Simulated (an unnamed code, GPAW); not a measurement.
# Polarisability and absorbance of two-dimensional TePtS (model structure)

Wanted: the polarisability per area and the absorbance of a TePtS (model structure) sheet. The structure is a model built here, which may or may not match a known phase. The cell is first relaxed with the unnamed code.

Main program and level: GPAW 26.7.0; DFT, revPBE, plane-wave PAW (GPAW data sets), scalar-relativistic, RPA, optical limit.

This is a report of a sequence of runs, with most program output left out.

## (1) The structure

The cell holds 3 atoms: 1 Pt, 1 Te and 1 S. Cell: a = 3.774 Å, b = 3.774 Å, c = 28.936 Å, α = 90.0°, β = 90.0°, γ = 120.0°. All Se replaced by S in a single layer of TePtSe. Vacuum lies along c. The height across the vacuum is the one that the program set for its solve, not the one typed.

## (2) Relaxation

Spectra hang on bond lengths, so the cell is first brought to its minimum.

This step: DFT, revPBE, plane-wave PAW, default files, scalar-relativistic, relaxation (unnamed code).

The input, input.yaml:

```yaml
crystal:
  lattice:
    - [3.7737752473, -2.9e-09, 0.0]
    - [-1.8868876212, 3.2681852338, 0.0]
    - [0.0, 0.0, 18.65900517]
  atoms:
    - { symbol: Pt, position: [0.3333333333, 0.6666666667, 0.50311653] }
    - { symbol: Te, position: [0.0, 0.0, 0.4311888] }
    - { symbol: S, position: [0.6666666667, 0.3333333333, 0.5688112] }
  periodic: [true, true, false]
kpoints:
  mp_grid: { grid: [7, 7, 1] }
scf:
  occupations: { method: fermi_dirac, width: 0.05 }
hamiltonian:
  xc: revpbe
output:
  forces: true
  stress: true
relax:
  f_tol: 0.02
  max_steps: 50
  cell: {}
```

Launch:

```console
$ dft run input.yaml --threads 1 --pin off --max-ram 4096MiB --backend cpu --events-out ev --progress --plain --runs-dir out
```

Run time: 55 s. Hardware: 1 thread of Arm Neoverse V1, shared host; peak memory 0.49 GiB.

With the open boundary the program solves in a cell lengthened to 28.9 Å along the normal; volumes below are of that cell.

Step by step:

```
step  energy less that of the first step (eV)  largest force component (eV/Å)  volume (Å³)
   1                                   0.0000                          1.4061       356.88
   2                                   0.0174                          1.3157       368.17
   3                                  -0.0999                          0.3225       368.72
   4                                  -0.1038                          0.0529       367.66
   5                                  -0.1040                          0.0077       368.03
   6                                  -0.1040                          0.0007       368.46
  7*                                  -0.1045                          0.0005       368.46
```

Relaxation steps marked * repeat the geometry before them on a plane-wave basis chosen anew for their cell, so energy and pressure can jump there. Relaxation step 2 was tried and not accepted.

Forces are held to the 6 operations that the run works with; a distortion that breaks them can't arise in this run.

```
cell as run  before  after  change
      a (Å)   3.774  3.835  +1.6 %
      b (Å)   3.774  3.835  +1.6 %
```

The atoms that moved most (Å, along periodic axes as changes of fractional coordinates times the final cell, across vacuum about the mean position):

```
atom     dx     dy      dz  length
 Te2  0.000  0.000  -0.048   0.048
 Pt1  0.000  0.000   0.041   0.041
  S3  0.000  0.000   0.007   0.007
```

Final coordinates:

```cif
data_structure
_symmetry_space_group_name_H-M 'P 1'
_symmetry_Int_Tables_number 1
_cell_length_a 3.8345
_cell_length_b 3.8345
_cell_length_c 28.9358
_cell_angle_alpha 90.000
_cell_angle_beta 90.000
_cell_angle_gamma 120.000
_cell_volume 368.46
loop_
_atom_site_label
_atom_site_type_symbol
_atom_site_fract_x
_atom_site_fract_y
_atom_site_fract_z
_atom_site_occupancy
Pt1 Pt 0.33333 0.66667 0.32586 1
Te2 Te 0.00000 0.00000 0.27640 1
S3 S 0.66667 0.33333 0.36702 1
```

The relaxation ends with a largest force component of 5.1e-4 eV/Å.

## (3) Ground state

The self-consistent density comes first; it also tells whether there is a gap, which decides the occupations and the need for a Drude term.

This step: DFT, revPBE, plane-wave PAW (GPAW data sets), scalar-relativistic, ground state (GPAW 26.7.0).

The cell differs from the one that the last finished run ended in (c 28.936 → 18.659 Å).

The input, gs.py:

```python
from ase import Atoms
from ase.dft.bandgap import bandgap
from gpaw import GPAW, PW, FermiDirac

atoms = Atoms(['Pt', 'Te', 'S'],
              cell=[[3.834545381769, -0.000000002893, 0.000000000000],
                    [-1.917272688379, 3.320813714023, 0.000000000000],
                    [0.000000000000, 0.000000000000, 18.659005170000]],
              scaled_positions=[[0.333333333333, 0.666666666667, 0.506434277800],
                                [1.000000000000, 1.000000000000, 0.429733295500],
                                [0.666666666667, 0.333333333333, 0.570266704500]],
              pbc=[True, True, False])
atoms.calc = GPAW(mode=PW(400), xc='revPBE', kpts={'size': (7, 7, 1), 'gamma': True},
                  occupations=FermiDirac(0.05), maxiter=150, txt='gs.txt')
print('energy (eV)', atoms.get_potential_energy())
print('Fermi level (eV)', atoms.calc.get_fermi_level())
print('valence electrons', atoms.calc.get_number_of_electrons())
print('gap (eV)', bandgap(atoms.calc, output=None)[0])
print('direct gap (eV)', bandgap(atoms.calc, direct=True, output=None)[0])
atoms.calc.write('gs.gpw')
```

Launch:

```console
$ OMP_NUM_THREADS=1 python gs.py
```

Read-outs, printed or worked out from the files:

- energy: -13.49 eV
- Fermi energy: -1.463 eV
- gap on the k-mesh: 0.9909 eV
- direct gap on the mesh: 1.401 eV
- electrons: 28

There is a gap, 0.99 eV on this mesh (points off the mesh can give less), so no carriers' term is needed.

## (4) Bands for the response

At the fixed density, many empty bands are solved on the mesh of the response, since the spectrum sums over them.

This step: DFT, revPBE, plane-wave PAW (GPAW data sets), scalar-relativistic, bands at fixed density (GPAW 26.7.0).

The input, nscf.py:

```python
from ase.dft.bandgap import bandgap
from gpaw import GPAW, FermiDirac

calc = GPAW('gs.gpw').fixed_density(kpts={'size': (24, 24, 1), 'gamma': True}, nbands=59, convergence={'bands': 53},
                                    occupations=FermiDirac(0.001), txt='nscf.txt')
print('gap (eV)', bandgap(calc, output=None)[0])
print('direct gap (eV)', bandgap(calc, direct=True, output=None)[0])
print('top band over the Fermi level (eV)', min(calc.get_eigenvalues(kpt=k)[52] for k in range(len(calc.get_ibz_k_points()))) - calc.get_fermi_level())
calc.write('full.gpw', mode='all')
```

Launch:

```console
$ OMP_NUM_THREADS=1 python nscf.py
```

This step gave:

```
gap on the k-mesh      : 0.9134 eV
direct gap on the mesh : 1.227 eV
```

## (5) Dielectric function, RPA

Local fields let the induced charge screen the field inside the cell, which as a rule lowers ε, most along directions where the density is uneven.

This step: DFT, revPBE, plane-wave PAW (GPAW data sets), scalar-relativistic, RPA, optical limit (GPAW 26.7.0).

The input, df.py:

```python
from gpaw.response.df import DielectricFunction

df = DielectricFunction('full.gpw', frequencies={'type': 'nonlinear', 'domega0': 0.03, 'omega2': 8},
                        ecut=50,
                        eta=0.05,
                        nbands=53,
                        truncation='2D',
                        txt='df.txt')
for direction in ['x', 'z']:
    df.get_polarizability(xc='RPA', direction=direction, filename=f'df_{direction}.csv')
```

Launch:

```console
$ OMP_NUM_THREADS=1 python df.py
```

Read-outs, printed or worked out from the files:

```
static polarisability along x : 7.896 Å
```

The absorbance of the free sheet, E ∥ x has structure finer than the step of the table below, so its rows give means over 0.5 eV, whole bins alone (the curve runs from 0 to 17.4 eV). Peaks (eV: height): 1.66: 11.3, 2.74: 12.9, 2.98: 12.9, 3.59: 8.68, 5.97: 16.5, 6.82: 14.6, 11.10: 9.81.

Sum at mesh points, not converged in k; values under the direct gap are tails of Lorentzian lines. Table of absorbance of the free sheet, E ∥ x by photon energy; means over each step:

```
photon energy (eV)  absorbance of the free sheet, E ∥ x (%)
               0.5                                   0.0491
               1.0                                     1.23
               1.5                                     9.05
               2.0                                     9.71
               2.5                                     9.37
               3.0                                     11.1
               3.5                                     7.82
               4.0                                     6.39
               4.5                                     6.64
               5.0                                     5.70
               5.5                                     11.2
               6.0                                     15.2
               6.5                                     12.2
               7.0                                     9.18
               7.5                                     5.75
               8.0                                     4.88
               8.5                                     4.62
               9.0                                     5.85
               9.5                                     6.12
              10.0                                     5.30
              10.5                                     6.89
              11.0                                     8.64
              11.5                                     7.71
              12.0                                     6.83
              12.5                                     6.29
              13.0                                     5.93
              13.5                                     5.25
              14.0                                     4.85
              14.5                                     4.90
              15.0                                     4.78
              15.5                                     4.60
              16.0                                     4.12
              16.5                                     3.79
              17.0                                     3.17
```

The Im polarisability per area has structure finer than the step of the table below, so its rows give means over 0.5 eV, whole bins alone (the curve runs from 0 to 17.4 eV). Peaks (eV: height): E ∥ x 1.35: 11.0, 1.66: 12.1, 2.74: 8.54, 2.98: 7.89, 5.97: 5.25; E ∥ z 12.10: 0.278, 17.17: 0.471.

Sum at mesh points, not converged in k; values under the direct gap are tails of Lorentzian lines. The Im polarisability per area by photon energy; means over each step:

```
photon energy (eV)  E ∥ x (Å)  E ∥ z (Å)
               0.5      0.137     4.1e-4
               1.0       1.76    0.00193
               1.5       10.5     0.0137
               2.0       8.58     0.0482
               2.5       6.49     0.0439
               3.0       6.62     0.0266
               3.5       3.82     0.0334
               4.0       2.69     0.0526
               4.5       2.48     0.0420
               5.0       1.90     0.0476
               5.5       3.62     0.0733
               6.0       4.75      0.113
               6.5       3.37      0.111
               7.0       2.33      0.106
               7.5       1.28      0.124
               8.0       1.01      0.142
               8.5      0.895      0.131
               9.0       1.08      0.118
               9.5       1.08      0.158
              10.0      0.879      0.157
              10.5       1.11      0.156
              11.0       1.35      0.165
              11.5       1.14      0.185
              12.0      0.964      0.244
              12.5      0.845      0.244
              13.0      0.764      0.253
              13.5      0.647      0.261
              14.0      0.573      0.228
              14.5      0.559      0.213
              15.0      0.526      0.255
              15.5      0.489      0.296
              16.0      0.422      0.353
              16.5      0.376      0.432
              17.0      0.303      0.428
```

## (6) What came out

* static polarisability along x: 7.90 Å

**Reading.** At this level (revPBE, RPA) the TePtS sheet has a static in-plane polarisability of 7.90 Å and absorbs 8.3 % of green light at normal incidence. On the mesh the gap is 0.91 eV and the least direct gap 1.23 eV, so on this mesh the band edges lie at different points. Excitons and phonon-assisted transitions are missing; revPBE gaps are as a rule too small, which pulls the onset down and the polarisability up. Spin-orbit coupling is left out although heavy atoms are present. The curves end at 17 eV, about where the summed bands run out. GPAW gives the polarisability directly, with the Coulomb interaction cut off across the sheet. In this version of GPAW the matrix elements of the optical limit are incomplete, which can lower ε − 1 by up to a tenth where first-row anions or d states rule, and shift it by more in d metals. The sum runs over mesh points 0.08 Å⁻¹ apart with no interpolation, so peaks are partly noise of the mesh; over so small a direct gap single mesh points weigh heavily, so ε∞, n and their changes from run to run can be far off.

[Machine, clock and banner lines and Python warnings are left out of the logs.]

[Logs are printed without paths, hosts, clocks, repeated set-up lines and the standing remarks that a program may print on its own settings, such as how far it seeks lower states.]

[Hosts, paths, dates, database ids (printed as entryN), source tags and the programs' standing remarks are cut or masked in the printed files.]
